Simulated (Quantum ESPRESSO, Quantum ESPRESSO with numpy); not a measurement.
# C (Diamond) under biaxial strain, [111] free, part 3 of 3

How do the gap, the valleys and the masses of C (Diamond) change in a film strained to its substrate, grown along [111]? The cell was relaxed beforehand at this level; its volume lies 1.1 % under that of the starting entry.

Quantum ESPRESSO 7.5; DFT PBEsol, scalar-relativistic, plane waves, GBRV ultrasoft pseudopotentials.

So far, gap (eV): step 4 (band edges, strain +0 %) 4.03; step 8 (strain 0.005) 4.00; step 10 (strain -0.01) 4.05; step 12 (strain 0.01) 3.97; step 14 (strain -0.015) 4.05.

### 16. Band edges, strain +1.5 %

The input, bands.in:

```
 &control
  verbosity = 'high'
    calculation='bands',
    prefix='x',
    outdir='./tmp',
    pseudo_dir='./pseudo',
 /
 &system
  nbnd = 12
    ibrav=0,
    nat=2,
    ntyp=1,
    ecutwfc=45.0,
    ecutrho=270.0,
    occupations='smearing',
    smearing='gaussian',
    degauss=0.001,
 /
 &electrons
  diago_full_acc = .true.
  diago_thr_init = 1.0d-9
    conv_thr=1.0d-10,
    mixing_beta=0.7,
    electron_maxstep=100,
 /
 ATOMIC_SPECIES
 C      12.0110  C.upf
CELL_PARAMETERS angstrom
    -0.019600165    1.784104930    1.784104930
     1.784104930   -0.019600165    1.784104930
     1.784104930    1.784104930   -0.019600165
ATOMIC_POSITIONS crystal
 C      0.499860386   0.499860386   0.499860386
 C      0.750139614   0.750139614   0.750139614
K_POINTS crystal
 212
   0.002237364  0.369939262  0.369939262 1
   0.002112586  0.381297227  0.381297227 1
   0.013595329  0.369814484  0.381297227 1
   0.013595329  0.381297227  0.369814484 1
   0.010180427  0.377882324  0.386001850 1
  -0.005882161  0.378058788  0.369939262 1
   0.010180427  0.386001850  0.377882324 1
  -0.005882161  0.369939262  0.378058788 1
      [... 204 more points cut here ...]
```

Launch:

```
> OMP_NUM_THREADS=1 mpirun -n 3 pw.x -nk 3 -in bands.in > bands.out
```

Output:

```text
[banner, memory and clock lines left out]
Program PWSCF v.7.5

     Atomic positions and unit cell read from directory:
     ./tmp/x.save/

     Message from routine setup:
     using ibrav=0 with symmetry is DISCOURAGED, use correct ibrav instead

     G-vector sticks info

     bravais-lattice index     =            0
     lattice parameter (alat)  =       4.7681  a.u.
     unit-cell volume          =      77.9087 (a.u.)^3
     number of atoms/cell      =            2
     number of atomic types    =            1
     number of electrons       =         8.00
[...]
34.5388  36.0016  45.9222  46.5120

          k = 0.5188 0.0205 0.0044 (   399 PWs)   bands (ev):

    -3.4063   4.7066   7.2730   7.5047  16.9944  19.6954  27.6651  27.7275
    34.4084  35.9411  45.3586  46.6979

          k = 0.5188 0.0044 0.0205 (   399 PWs)   bands (ev):

    -3.4063   4.7066   7.2730   7.5047  16.9944  19.6954  27.6651  27.7275
    34.4084  35.9411  45.3586  46.6979

     [... levels at further points cut ...]
          k = 0.0278-0.0093-0.0268 (   404 PWs)   bands (ev):

    -8.2317  12.8058  12.9017  13.0052  18.4466  18.4680  18.8690  26.0519
    31.8151  38.3799  38.7308  40.0244

     XML data file, pseudopotentials, collected wavefunctions
```

Wall time 5.8 s (3 MPI ranks of Intel Xeon at 2.80GHz (Skylake/Cascade Lake), shared host); peak memory 0.22 GiB.

Principal masses from central differences at 0.008 and 0.03 1/Å; none where several bands meet, where no mass tensor could be fitted or where the gap at the point is too small for a parabola; 0.04 and 0.08 1/Å away from Γ, extrapolated to zero step, since the plane-wave count jumps with k; further search points (duplicates, points on the flank of a listed extremum, points without a mass tensor) are left out; none for the valence maximum, since another band lies close below it and the curvature changes within a few kT or between the two step lengths. Band extrema:

| band | point | k1 | k2 | k3 | valleys in the zone | degeneracy | E - E_VBM (eV) | direct gap there (eV) | m1 (m_e) | m2 (m_e) | m3 (m_e) | DOS mass of one valley (m_e) | conductivity mass (m_e) | non-parabolicity (1/eV) |
| --- | --- | --- | --- | --- | --- | --- | --- | --- | --- | --- | --- | --- | --- | --- |
| conduction | (0,0.37,0.37) | 0.0022 | 0.3699 | 0.3699 | 6 | 1 | 3.933 | 9.467 | 0.261 | 0.319 | 1.65 | 0.516 | 0.396 | - |
| valence | Γ | 0 | 0 | 0 | 1 | 1 | 0 | 5.314 | - | - | - | - | - | - |

The gap is 3.933 eV, -101 meV against the first member of the series.

### 17. Cell, strain -2 %

The input, relax.in:

```
 &control
    calculation='relax',
    prefix='x',
    outdir='./tmp',
    pseudo_dir='./pseudo',
    tprnfor=.true.,
    tstress=.true.,
    forc_conv_thr=1.5d-04,
    etot_conv_thr=1.0d-06,
    nstep=40,
 /
 &system
    ibrav=0,
    nat=2,
    ntyp=1,
    ecutwfc=45.0,
    ecutrho=270.0,
    occupations='smearing',
    smearing='gaussian',
    degauss=0.001,
 /
 &electrons
    conv_thr=1.0d-10,
    mixing_beta=0.7,
    electron_maxstep=100,
 /
 &ions
 /
ATOMIC_SPECIES
 C      12.0110  C.upf
CELL_PARAMETERS angstrom
     0.026399766    1.767908134    1.767908134
     1.767908134    0.026399766    1.767908134
     1.767908134    1.767908134    0.026399766
ATOMIC_POSITIONS crystal
 C      0.500000000   0.500000000   0.500000000
 C      0.750000000   0.750000000   0.750000000
K_POINTS automatic
 8 8 8 0 0 0
```

Launch:

```
> OMP_NUM_THREADS=1 mpirun -n 3 pw.x -nk 3 -in relax.in > relax.out
```

Output:

```text
[banner, memory and clock lines left out]
Program PWSCF v.7.5

     Message from routine setup:
     using ibrav=0 with symmetry is DISCOURAGED, use correct ibrav instead

     G-vector sticks info

     bravais-lattice index     =            0
     lattice parameter (alat)  =       4.7250  a.u.
     unit-cell volume          =      72.9068 (a.u.)^3
     number of atoms/cell      =            2
     number of atomic types    =            1
[...]
bfgs converged in   4 scf cycles and   3 bfgs steps
     (criteria: energy <  1.0E-06 Ry, force <  1.5E-04 Ry/Bohr)

     End of BFGS Geometry Optimization

     Final energy             =     -22.9446979215 Ry

     File ./tmp/x.bfgs deleted, as requested
Begin final coordinates

ATOMIC_POSITIONS (crystal)
C                0.5002777109        0.5002777109        0.5002777109
C                0.7497222891        0.7497222891        0.7497222891
End final coordinates

     XML data file, charge density, pseudopotentials, collected wavefunctions
[key lines of the parts left out:]
!    total energy              =     -22.94469792 Ry
the Fermi energy is    16.8872 ev
convergence has been achieved in   3 iterations
```

Run time: 6.3 s. Hardware: 3 MPI ranks; peak memory 0.22 GiB; 18 s of CPU time.

With a free strain of +0.23 %, built into this cell, the stress on the free axis is gone.

### 18. Band edges, strain -2 %

The input, bands.in:

```
 &control
  verbosity = 'high'
    calculation='bands',
    prefix='x',
    outdir='./tmp',
    pseudo_dir='./pseudo',
 /
 &system
  nbnd = 12
    ibrav=0,
    nat=2,
    ntyp=1,
    ecutwfc=45.0,
    ecutrho=270.0,
    occupations='smearing',
    smearing='gaussian',
    degauss=0.001,
 /
 &electrons
  diago_full_acc = .true.
  diago_thr_init = 1.0d-9
    conv_thr=1.0d-10,
    mixing_beta=0.7,
    electron_maxstep=100,
 /
 ATOMIC_SPECIES
 C      12.0110  C.upf
CELL_PARAMETERS angstrom
     0.026399766    1.767908134    1.767908134
     1.767908134    0.026399766    1.767908134
     1.767908134    1.767908134    0.026399766
ATOMIC_POSITIONS crystal
 C      0.500277711   0.500277711   0.500277711
 C      0.749722289   0.749722289   0.749722289
K_POINTS crystal
 212
  -0.003440253  0.373069304  0.373069304 1
  -0.003272187  0.384324157  0.384324157 1
   0.007814599  0.373237370  0.384324157 1
   0.007814599  0.384324157  0.373237370 1
   0.004636970  0.381146527  0.388986069 1
  -0.011279795  0.380908846  0.373069304 1
   0.004636970  0.388986069  0.381146527 1
  -0.011279795  0.373069304  0.380908846 1
      [... 204 more points cut here ...]
```

Launch:

```
> OMP_NUM_THREADS=1 mpirun -n 3 pw.x -nk 3 -in bands.in > bands.out
```

Output:

```text
[banner, memory and clock lines left out]
Program PWSCF v.7.5

     Atomic positions and unit cell read from directory:
     ./tmp/x.save/

     Message from routine setup:
     using ibrav=0 with symmetry is DISCOURAGED, use correct ibrav instead

     G-vector sticks info

     bravais-lattice index     =            0
     lattice parameter (alat)  =       4.7250  a.u.
     unit-cell volume          =      72.9068 (a.u.)^3
     number of atoms/cell      =            2
     number of atomic types    =            1
     number of electrons       =         8.00
[...]
37.1979  38.3567  48.3408  48.7868

          k = 0.5341 0.0095-0.0064 (   372 PWs)   bands (ev):

    -2.7111   5.4714   8.0019   8.3323  18.3406  20.9796  29.9208  29.9449
    37.0381  38.2795  48.0001  49.0731

          k = 0.5341-0.0064 0.0095 (   372 PWs)   bands (ev):

    -2.7111   5.4714   8.0019   8.3323  18.3406  20.9796  29.9208  29.9449
    37.0381  38.2795  48.0001  49.0731

     [... levels at further points cut ...]
          k = 0.0208-0.0160-0.0221 (   345 PWs)   bands (ev):

    -7.9281  14.0685  14.1406  14.2243  19.5093  20.1696  20.2024  28.7897
    33.8894  40.4568  40.7190  42.0390

     XML data file, pseudopotentials, collected wavefunctions
```

The job ended after 6.4 s (3 MPI ranks; peak memory 0.22 GiB; 18 s of CPU time).

Principal masses from central differences at 0.008 and 0.03 1/Å; none where several bands meet, where no mass tensor could be fitted or where the gap at the point is too small for a parabola; 0.04 and 0.08 1/Å away from Γ, extrapolated to zero step, since the plane-wave count jumps with k; further search points (duplicates, points on the flank of a listed extremum, points without a mass tensor) are left out. Band extrema:

| band | point | k1 | k2 | k3 | valleys in the zone | degeneracy | E - E_VBM (eV) | direct gap there (eV) | m1 (m_e) | m2 (m_e) | m3 (m_e) | DOS mass of one valley (m_e) | conductivity mass (m_e) | non-parabolicity (1/eV) |
| --- | --- | --- | --- | --- | --- | --- | --- | --- | --- | --- | --- | --- | --- | --- |
| conduction | (0,0.37,0.37) | -0.0034 | 0.3731 | 0.3731 | 6 | 1 | 4.049 | 9.978 | 0.248 | 0.34 | 1.74 | 0.528 | 0.397 | - |
| valence | Γ | 0 | 0 | 0 | 1 | 2 | 0 | 5.179 | - | - | - | - | - | - |

The gap is 4.049 eV, +14 meV against the first member of the series.

### 19. Cell, strain +2 %

Edit relax.in of step 17 so:

```diff
@@ -31,5 +31,5 @@
 CELL_PARAMETERS angstrom
-     0.026399766    1.767908134    1.767908134
-     1.767908134    0.026399766    1.767908134
-     1.767908134    1.767908134    0.026399766
+    -0.026122866    1.786467476    1.786467476
+     1.786467476   -0.026122866    1.786467476
+     1.786467476    1.786467476   -0.026122866
 ATOMIC_POSITIONS crystal
```

Launch:

```
> OMP_NUM_THREADS=1 mpirun -n 3 pw.x -nk 3 -in relax.in > relax.out
```

Output:

```text
[banner, memory and clock lines left out]
Program PWSCF v.7.5

     Message from routine setup:
     using ibrav=0 with symmetry is DISCOURAGED, use correct ibrav instead

     G-vector sticks info

     bravais-lattice index     =            0
     lattice parameter (alat)  =       4.7745  a.u.
     unit-cell volume          =      78.6383 (a.u.)^3
     number of atoms/cell      =            2
     number of atomic types    =            1
[...]
bfgs converged in   4 scf cycles and   3 bfgs steps
     (criteria: energy <  1.0E-06 Ry, force <  1.5E-04 Ry/Bohr)

     End of BFGS Geometry Optimization

     Final energy             =     -22.9450998261 Ry

     File ./tmp/x.bfgs deleted, as requested
Begin final coordinates

ATOMIC_POSITIONS (crystal)
C                0.4998254640        0.4998254640        0.4998254640
C                0.7501745360        0.7501745360        0.7501745360
End final coordinates

     XML data file, charge density, pseudopotentials, collected wavefunctions
[key lines of the parts left out:]
!    total energy              =     -22.94509983 Ry
the Fermi energy is    15.1933 ev
convergence has been achieved in   2 iterations
```

Wall time 6.4 s (3 MPI ranks); peak memory 0.22 GiB; 18 s of CPU time.

With a free strain of -0.21 %, built into this cell, the stress on the free axis is gone.

### 20. Band edges, strain +2 %

The input, bands.in:

```
 &control
  verbosity = 'high'
    calculation='bands',
    prefix='x',
    outdir='./tmp',
    pseudo_dir='./pseudo',
 /
 &system
  nbnd = 12
    ibrav=0,
    nat=2,
    ntyp=1,
    ecutwfc=45.0,
    ecutrho=270.0,
    occupations='smearing',
    smearing='gaussian',
    degauss=0.001,
 /
 &electrons
  diago_full_acc = .true.
  diago_thr_init = 1.0d-9
    conv_thr=1.0d-10,
    mixing_beta=0.7,
    electron_maxstep=100,
 /
 ATOMIC_SPECIES
 C      12.0110  C.upf
CELL_PARAMETERS angstrom
    -0.026122866    1.786467476    1.786467476
     1.786467476   -0.026122866    1.786467476
     1.786467476    1.786467476   -0.026122866
ATOMIC_POSITIONS crystal
 C      0.499825464   0.499825464   0.499825464
 C      0.750174536   0.750174536   0.750174536
K_POINTS crystal
 212
   0.002963381  0.372357555  0.372357555 1
   0.002797078  0.383730560  0.383730560 1
   0.014336387  0.372191252  0.383730560 1
   0.014336387  0.383730560  0.372191252 1
   0.010887716  0.380281890  0.388441413 1
  -0.005196142  0.380517078  0.372357555 1
   0.010887716  0.388441413  0.380281890 1
  -0.005196142  0.372357555  0.380517078 1
      [... 204 more points cut here ...]
```

Launch:

```
> OMP_NUM_THREADS=1 mpirun -n 3 pw.x -nk 3 -in bands.in > bands.out
```

Output:

```text
[banner, memory and clock lines left out]
Program PWSCF v.7.5

     Atomic positions and unit cell read from directory:
     ./tmp/x.save/

     Message from routine setup:
     using ibrav=0 with symmetry is DISCOURAGED, use correct ibrav instead

     G-vector sticks info

     bravais-lattice index     =            0
     lattice parameter (alat)  =       4.7745  a.u.
     unit-cell volume          =      78.6383 (a.u.)^3
     number of atoms/cell      =            2
     number of atomic types    =            1
     number of electrons       =         8.00
[...]
34.2213  35.7072  45.5971  46.1366

          k = 0.5208 0.0220 0.0059 (   407 PWs)   bands (ev):

    -3.4275   4.5029   7.1051   7.4110  16.7987  19.4695  27.4091  27.4907
    34.0953  35.6521  45.0451  46.3249

          k = 0.5208 0.0059 0.0220 (   407 PWs)   bands (ev):

    -3.4275   4.5029   7.1051   7.4110  16.7987  19.4695  27.4091  27.4907
    34.0953  35.6521  45.0451  46.3249

     [... levels at further points cut ...]
          k = 0.0285-0.0086-0.0283 (   405 PWs)   bands (ev):

    -8.2726  12.6275  12.7245  12.8394  18.2138  18.2383  18.7669  25.7008
    31.5399  38.0881  38.4406  39.7624

     XML data file, pseudopotentials, collected wavefunctions
```

It took 5.8 s on 3 MPI ranks; peak memory 0.22 GiB.

Principal masses from central differences at 0.008 and 0.03 1/Å; none where several bands meet, where no mass tensor could be fitted or where the gap at the point is too small for a parabola; 0.04 and 0.08 1/Å away from Γ, extrapolated to zero step, since the plane-wave count jumps with k; further search points (duplicates, points on the flank of a listed extremum, points without a mass tensor) are left out; none for the valence maximum, since another band lies close below it and the curvature changes within a few kT or between the two step lengths. Band extrema:

| band | point | k1 | k2 | k3 | valleys in the zone | degeneracy | E - E_VBM (eV) | direct gap there (eV) | m1 (m_e) | m2 (m_e) | m3 (m_e) | DOS mass of one valley (m_e) | conductivity mass (m_e) | non-parabolicity (1/eV) |
| --- | --- | --- | --- | --- | --- | --- | --- | --- | --- | --- | --- | --- | --- | --- |
| conduction | (0,0.37,0.37) | 0.003 | 0.3724 | 0.3724 | 6 | 1 | 3.902 | 9.366 | 0.253 | 0.333 | 1.66 | 0.519 | 0.397 | - |
| valence | Γ | 0 | 0 | 0 | 1 | 1 | 0 | 5.24 | - | - | - | - | - | - |

The gap is 3.902 eV, -132 meV against the first member of the series.

### 21. The series

This step: DFT PBEsol, scalar-relativistic, plane waves, GBRV ultrasoft pseudopotentials (Quantum ESPRESSO with numpy post-processing).

In-plane strain imposed, axis 111 free. Series, by row:

| imposed strain | strain of the first free axis | strain of the second free axis | pressure (GPa) | volume (Å³/atom) | gap (eV) | VBM | CBM | electron conductivity mass (m_e) | hole conductivity mass (m_e) | next valence level below the top (eV) |
| --- | --- | --- | --- | --- | --- | --- | --- | --- | --- | --- |
| -0.02 | 0.00228 | - | 18.63 | 5.402 | 4.049 | Γ | (0,0.37,0.37) | 0.397 | - | - |
| -0.015 | 0.0017 | - | 13.67 | 5.454 | 4.054 | Γ | (0,0.37,0.37) | 0.396 | - | 0.0914 |
| -0.01 | 0.00113 | - | 8.91 | 5.506 | 4.053 | Γ | (0,0.37,0.37) | 0.395 | - | 0.0548 |
| -0.005 | 5.70e-4 | - | 4.37 | 5.559 | 4.046 | Γ | (0,0.37,0.37) | 0.394 | - | 0.0247 |
| 0 | 3.00e-5 | - | 0.02 | 5.612 | 4.035 | Γ | (0,0.37,0.37) | 0.394 | 0.452 | - |
| 0.005 | -5.10e-4 | - | -4.14 | 5.665 | 4 | Γ | (0,0.37,0.37) | 0.394 | - | 0.0184 |
| 0.01 | -0.00103 | - | -8.11 | 5.719 | 3.966 | Γ | (0,0.37,0.37) | 0.395 | - | 0.0319 |
| 0.015 | -0.00154 | - | -11.9 | 5.772 | 3.933 | Γ | (0,0.37,0.37) | 0.396 | - | 0.0394 |
| 0.02 | -0.00205 | - | -15.51 | 5.826 | 3.902 | Γ | (0,0.37,0.37) | 0.397 | - | 0.0419 |

### 22. Outcome

| Quantity | Value |
| --- | --- |
| strain -2 % | gap 4.049 eV, electron conductivity mass 0.397 mₑ |
| strain -1.5 % | gap 4.054 eV, electron conductivity mass 0.396 mₑ |
| strain -1 % | gap 4.053 eV, electron conductivity mass 0.395 mₑ |
| strain -0.5 % | gap 4.046 eV, electron conductivity mass 0.394 mₑ |
| strain +0 % | gap 4.035 eV, electron conductivity mass 0.394 mₑ |
| strain +0.5 % | gap 4.000 eV, electron conductivity mass 0.394 mₑ |
| strain +1 % | gap 3.966 eV, electron conductivity mass 0.395 mₑ |
| strain +1.5 % | gap 3.933 eV, electron conductivity mass 0.396 mₑ |
| strain +2 % | gap 3.902 eV, electron conductivity mass 0.397 mₑ |

In words: Under compression the gap changes by +7 meV for each per cent of compression (line through 5 points, worst residual 6 meV). Under tension the gap changes by -66 meV for each per cent of tension (line through 5 points, worst residual 1 meV). At small strain the free axis responds with -0.11 times the imposed strain. The strain splits the valence top: the next level lies 55 meV below it at -1 % and 32 meV below it at +1 %. Without spin–orbit coupling, spacings that are not well above its splitting, and the hole masses, are not those of the real crystal. The structure type is kept, and no dislocations or phase changes relieve the strain. The electron mass in the table averages three directions; which valleys are lowest decides the masses in and across the plane. Masses in the series are curvatures where the edge is a single band and thermal averages where it is degenerate or crowded, so they are not all alike in kind. Semilocal functionals usually give gaps that are too small, and light masses that are too light along with them.

[Launcher and loader lines and one remark on files are left out of these logs.]

[Logs are printed without paths, hosts, clocks, repeated set-up lines and the standing remarks that a program may print on its own settings, such as how far it seeks lower states.]

[Hosts, paths, dates, database ids (printed as entryN), source tags and the programs' standing remarks are cut or masked in the printed files.]
